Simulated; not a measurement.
## Debugging a many-body input for ZnS2 (Pa-3)

What is wrong with this input for ZnS2 (Pa-3)?

Main program and level: unnamed code; G0W0 on LDA, plane waves, PAW.

**1. Set-up**

It takes space group Pa-3 (No. 205, cubic). Conventional cell: a = 5.945 Å, b = 5.945 Å, c = 5.945 Å, α = 90.00°, β = 90.00°, γ = 90.00°. Nearest to Zn lie 6 S at 2.52 Å. S has 1 S at 2.06 Å and 3 Zn at 2.52 Å nearest. Farther neighbours and most contacts between anions are not listed.

The cell and positions are those that the Materials Project relaxed with its own functionals (PBE, PBE+U or r2SCAN), kept fixed. The default PAW set here is soft_2. Its files were made with PBE.

**2. First try**

Input file input.yaml:

```yaml
crystal:
  lattice:
    - [5.94543046, 0.0, 0.0]
    - [0.0, 5.94543046, 0.0]
    - [0.0, 0.0, 5.94543046]
  atoms:
    - { symbol: Zn, position: [0.5, 0.5, 0.0] }
    - { symbol: Zn, position: [0.5, 0.0, 0.5] }
    - { symbol: Zn, position: [0.0, 0.5, 0.5] }
    - { symbol: Zn, position: [0.0, 0.0, 0.0] }
    - { symbol: S, position: [0.10024639, 0.89975361, 0.39975361] }
    - { symbol: S, position: [0.89975361, 0.39975361, 0.10024639] }
    - { symbol: S, position: [0.39975361, 0.10024639, 0.89975361] }
    - { symbol: S, position: [0.60024639, 0.60024639, 0.60024639] }
    - { symbol: S, position: [0.89975361, 0.10024639, 0.60024639] }
    - { symbol: S, position: [0.10024639, 0.60024639, 0.89975361] }
    - { symbol: S, position: [0.60024639, 0.89975361, 0.10024639] }
    - { symbol: S, position: [0.39975361, 0.39975361, 0.39975361] }
kpoints:
  mp_grid: { grid: [1, 1, 1] }
hamiltonian:
  xc: lda
scf:
  occupations: { method: fixed }
gw:
  n_empty_bands: 341
  ecut_chi: 80
  qp_bands: [v4, c4]
  qp_kpoints: band_edges
  screening: { model: contour_deformation }
```

Started as:

```bash
$ dft run input.yaml --threads 4 --pin off --max-ram 18432MiB --backend cpu --events-out ev --progress --plain --runs-dir out
```

Numbers of over 12 decimals in the logs are rounded to 6 here.

The log of the run:

```text
Engine: dft, aarch64-unknown-linux-gnu
Pseudopotentials: kind: paw
Pseudopotential: Zn, paw, valence charge 12, recommended cutoff 420 eV (normal), Zn.paw
Pseudopotential: S, paw, valence charge 6, recommended cutoff 420 eV (normal), S.paw
Functional definition: SPW92
  exchange = slater_x
  correlation = pw_c
Crystal: 12 atoms, lattice volume = 210.160 Å³
Basis set: ecut = 420 eV, 4067 PW (Γ)
Bands: 60, of which v1, the nominal top of the filled ones, is band 48 counted from 1 (47 counted from 0)
Symmetry: 24 space group operations
Space group: Pa-3 (ITA 205), of the structure as read, at distance tolerance 5.9e-5 Å
k-points: 1
Non-local potential: Zn, projectors of the file, l = 0: 2, l = 1: 2, l = 2: 3, l = 3: 1
Non-local potential: S, projectors of the file, l = 0: 2, l = 1: 2, l = 2: 2
PAW form: soft (Blöchl's): semilocal exchange-correlation on the pseudo side does not see the compensation charge
PAW frozen core: Zn, regenerated for the run's functional, and the local potential with it (the file was generated under x = pbe(κ = 0.804, μ = 0.219515), c = pbe(β = 0.066725))
PAW frozen core: S, regenerated for the run's functional, and the local potential with it (the file was generated under x = pbe(κ = 0.804, μ = 0.219515), c = pbe(β = 0.066725))
PAW one-centre angular grid: Zn, 590 points (default); XC on 64 Gauss nodes
PAW one-centre angular grid: S, 110 points (default); XC on 64 Gauss nodes
Initial density: superposition of atomic densities (neutral atoms: chi_scale 0, normalization atom), corrected by the library's trained network
Initial wavefunctions: pseudopotential atomic-orbital guess
Functional: x = slater, c = lda
SCF iter   1: F=—  HF=-19948.400908 eV  |F-HF|=—  |Δ(HF+E_count)|=         —  Δρ=8.66e-3  dr2=1.77e-1  ethr=1.77e-3  ⟨swp⟩=5.0  Hψ=215  notcnv=0  defer=10
preconditioner: auto → Resta (q_TF=auto, 2.394 Å⁻¹)  ε∞=6.5  [insulator: Δε(μ)=1.618 eV  Ē_g=10.732 eV  n_scr=56 (ndim 8)  ℏωp=25.1 eV  f_vac=0.000  ε∞_Penn≈6.5]
SCF iter   2: F=—  HF=-19948.364925 eV  |F-HF|=—  |Δ(HF+E_count)|=   3.60e-2  Δρ=4.88e-3  dr2=5.03e-2  ethr=1.84e-4  ⟨swp⟩=3.0  Hψ=119  notcnv=0  defer=10
SCF iter   3: F=—  HF=-19948.357551 eV  |F-HF|=—  |Δ(HF+E_count)|=   7.37e-3  Δρ=2.64e-3  dr2=8.53e-3  ethr=5.24e-5  ⟨swp⟩=2.0  Hψ=95  notcnv=0  defer=10
SCF iter   4: F=—  HF=-19948.351777 eV  |F-HF|=—  |Δ(HF+E_count)|=   5.77e-3  Δρ=5.82e-4  dr2=7.63e-4  ethr=8.89e-6  ⟨swp⟩=2.0  Hψ=95  notcnv=0  defer=10
SCF iter   5: F=—  HF=-19948.351767 eV  |F-HF|=—  |Δ(HF+E_count)|=   9.57e-6  Δρ=1.14e-4  dr2=2.80e-5  ethr=7.95e-7  ⟨swp⟩=3.0  Hψ=104  notcnv=0  defer=7
SCF iter   6: F=—  HF=-19948.351767 eV  |F-HF|=—  |Δ(HF+E_count)|=   1.93e-7  Δρ=3.48e-5  dr2=1.74e-6  ethr=2.92e-8  ⟨swp⟩=2.0  Hψ=80  notcnv=0  defer=7
SCF iter   7: F=-19948.351768 eV  HF=-19948.351768 eV  |F-HF|=3.25e-8  |Δ(HF+E_count)|=   5.49e-7  Δρ=7.24e-6  dr2=7.55e-8  ethr=1.04e-10  ⟨swp⟩=9.0  Hψ=287  notcnv=0
SCF 1 converged in 7 iterations: F = -19948.351768 eV  dr2 = 7.55e-8
[...]
NSCF: frozen V_eff on 1 k-points
G₀W₀ screening: q 1/1
G₀W₀ self-energy: k 1/1
NSCF: frozen V_eff on 1 k-points
NSCF: frozen V_eff on 1 k-points
[...]
SCF converged after 7 iterations
Free energy (F): -19948.351768 eV
Harris-Foulkes:  -19948.351768 eV  (|F-HF|=3.25e-8)
Internal energy: -19948.351768 eV  (E = F + TS)
E sigma→0 (E₀):  -19948.351768 eV
Fermi energy:    7.911716 eV
--- Per-component energies (eV) ---
  E_band       = 114.795118
  E_kinetic    = 1379.093135
  E_local      = -8193.902855  (includes V_loc(G=0)·N_el)
  E_nonlocal   = 2716.692051
  E_hartree    = 3391.338034
  E_xc         = -1308.183787
  E_vxc        = -911.347505  (∫ρ·V_xc dr)
  E_paw        = -11588.320794  (= ΣΔE_a)
  E_vpaw       = -1658.393611  (= ΣTr[D̂ρ^β])
  E_aug_tail   = -0.001440  (compensation charges beyond the density's cutoff)
  E_ewald      = -6352.520257
  E_core_change = 7.454146  (= ΣΔE_core)
  E_smearing   = -0.000000  (= −TS)
  E_closure    = -0.000000  (closes the sum)
  Σ components = -19948.351768   (vs F -19948.351768, Δ=0.00e0)
--- Band table (eV) ---
  k-point 0: bands = [... 44 lower, 7.1970, 7.1970, 7.9117, 7.9117, 9.5230, 10.0249, 10.6529, 10.6529, ... 8 higher]
--- G₀W₀: contour deformation, 6 samples at zero and on the imaginary axis and 1 off it, 1 q-point, 341 empty bands' worth ---
  eigenvalues of the whole cell's RPA ε∞ on this k-mesh (on a slab, of 1 + 4πα/V) = 8.3759, 8.3759, 8.3759; static W/v taken at q = 0 is 0.119390
  bands read: the sum over 389 bands ends inside a degenerate multiplet in 1 slot, whose members it reads at an even weight; the widest, k=0: bands 389 to 391 (counted from 1) at 1/3 each
  gw.qp_kpoints: band_edges: 1 of 1 stored k-point solved, in 1 pass; an edge of the gap read off the rows below is read off those points alone
    ik  band        ε_KS         Σx   Σc(E_QP)       V_xc       Z   E_QP_lin       E_QP  E_QP is
     0    45      7.1970   -22.2554     3.4303   -18.4367  0.7288     6.8050     6.8087  root
     0    46      7.1970   -22.2554     3.4303   -18.4367  0.7288     6.8050     6.8087  root
     0    47      7.9117   -22.5366     3.1761   -19.0600  0.7300     7.6092     7.6112  root
     0    48      7.9117   -22.5366     3.1761   -19.0600  0.7300     7.6092     7.6112  root
     0    49      9.5230    -8.2651    -4.9164   -13.8744  0.7370    10.2284    10.2159  root
     0    50     10.0249   -10.0377    -5.1846   -16.1241  0.7474    10.9495    10.9268  root
     0    51     10.6529    -9.9133    -5.2316   -15.9908  0.7257    11.5202    11.4989  root
     0    52     10.6529    -9.9133    -5.2316   -15.9908  0.7257    11.5202    11.4989  root
```

It took 5.9 s on 4 threads of Arm Neoverse V1, shared host; peak memory 0.63 GiB; 20 s of CPU time.

The column dr2 measures how far the density is from self-consistency, as an energy; F and HF (Harris–Foulkes) agree once it is small.

**What went wrong?**

The run ended normally, though the input holds a fault or crude settings.

The fault: G0W0 on a mesh far too coarse. So few points can't sample the density or the screening, and the band edges may lie elsewhere in the zone.

It printed a gap of 2.60 eV, which is an artefact of the settings.

**3. A better input**

Now the one-shot GW correction: screening in the RPA, then the self-energy of the levels asked for.

Edit input.yaml of step 2 so:

```diff
@@ -19,3 +19,3 @@
 kpoints:
-  mp_grid: { grid: [1, 1, 1] }
+  mp_grid: { grid: [2, 2, 2] }
 hamiltonian:
@@ -25,4 +25,4 @@
 gw:
-  n_empty_bands: 341
-  ecut_chi: 80
+  n_empty_bands: 448
+  ecut_chi: 96
   qp_bands: [v4, c4]
```

The log of the run:

```text
[...]
Crystal: 12 atoms, lattice volume = 210.160 Å³
Basis set: ecut = 420 eV, 4067 PW (Γ)
Bands: 60, of which v1, the nominal top of the filled ones, is band 48 counted from 1 (47 counted from 0)
[... 1 set-up line as in the run before ...]
[...]
k-points: 4 of 8
[...]
SCF iter   1: F=—  HF=-19946.332267 eV  |F-HF|=—  |Δ(HF+E_count)|=         —  Δρ=6.79e-3  dr2=8.00e-2  ethr=1.77e-3  ⟨swp⟩=5.2  Hψ=939  notcnv=0  defer=34
[...]
SCF iter   7: F=-19946.305837 eV  HF=-19946.305837 eV  |F-HF|=1.81e-9  |Δ(HF+E_count)|=   1.91e-7  Δρ=2.95e-6  dr2=1.77e-8  ethr=1.04e-10  ⟨swp⟩=11.8  Hψ=931  notcnv=0
SCF 1 converged in 7 iterations: F = -19946.305837 eV  dr2 = 1.77e-8
[...]
NSCF: frozen V_eff on 4 k-points
G₀W₀ screening: q 1/4
[... further progress lines ...]
SCF converged after 7 iterations
Free energy (F): -19946.305837 eV
[...]
Internal energy: -19946.305837 eV  (E = F + TS)
[...]
0    45      7.2139   -21.1991     2.4942   -18.3129  0.7523     6.8192     6.8219  root
     0    46      7.2139   -21.1991     2.4942   -18.3129  0.7523     6.8192     6.8219  root
     0    47      7.9372   -21.7102     2.3941   -18.9695  0.7548     7.5888     7.5905  root
     0    48      7.9372   -21.7102     2.3941   -18.9695  0.7548     7.5888     7.5905  root
     0    49      9.5717    -8.6448    -4.4928   -13.8342  0.7569    10.2779    10.2682  root
     0    50     10.0776   -10.7043    -4.6234   -16.1628  0.7713    10.9251    10.9126  root
     0    51     10.7091   -10.2869    -4.9189   -15.9788  0.7296    11.4919    11.4820  root
     0    52     10.7091   -10.2869    -4.9189   -15.9788  0.7296    11.4919    11.4820  root
[...]
3    49      9.7672    -9.5993    -4.3096   -14.6200  0.7705    10.4873    10.4783  root
     3    50      9.7672    -9.5993    -4.3096   -14.6200  0.7705    10.4873    10.4783  root
     3    51      9.7672    -9.5993    -4.3096   -14.6200  0.7705    10.4873    10.4783  root
     3    52      9.7672    -9.5993    -4.3096   -14.6200  0.7705    10.4873    10.4783  root
[key lines of the parts left out:]
Fermi energy:    7.937155 eV
```

Elapsed: 56 s, on 4 threads; peak memory 2.3 GiB.

This step gave:

```
bands summed                                 : 496
RPA ε∞ on this mesh (eigenvalues)            : 9.657, 9.657, 9.657
plane waves in the screening matrix          : 461
q-points in the mesh                         : 8
G0W0 gap on the mesh                         : 2.678 eV
k of the valence top                         : 0, 0, 0
k of the conduction bottom                   : 0, 0, 0
starting gap on the mesh                     : 1.635 eV
Z at the valence top                         : 0.7548
Z at the conduction bottom                   : 0.7569
least direct G0W0 gap on the computed points : 2.678 eV
```

The gap on the mesh goes from 1.63 eV to 2.68 eV, a correction of +1.04 eV. Between the two edge states, bare exchange in place of the xc potential would open the gap by 7.93 eV, and correlation takes back 6.89 eV.

**4. What came out**

```yaml
first_try: converged after 5.9 s
better_run: G0W0 gap on the mesh 2.68 eV (2×2×2 mesh, 448 empty bands, screening to 96 eV)
```

What this shows: The second run differs in: mesh, empty bands and screening cutoff (eV). Bands and cutoff are finite, so the gap is not at the basis limit. The miss can reach some tenths of an eV and take either sign; the mesh is an error of its own. The 2×2×2 mesh is coarse for this cell (its supercell is 12 Å along the shortest edge). The RPA ε∞ on it, from the LDA start, is 9.66; such meshes misread the long-range screening, most where the gap is narrow.

[Paths, hosts, dates, memory and timing lines, banners, echoed tables and standing remarks are left out of the program output.]

[Logs are printed without paths, hosts, clocks, repeated set-up lines and the standing remarks that a program may print on its own settings, such as how far it seeks lower states.]

[Runs of the session that timed out or met a known fault of the program may be left out.]

[Cells called generated may have been cut or substituted from an entry of the Crystallography Open Database or the Materials Project.]

[Hosts, paths, dates, database ids (printed as entryN), source tags and the programs' standing remarks are cut or masked in the printed files.]
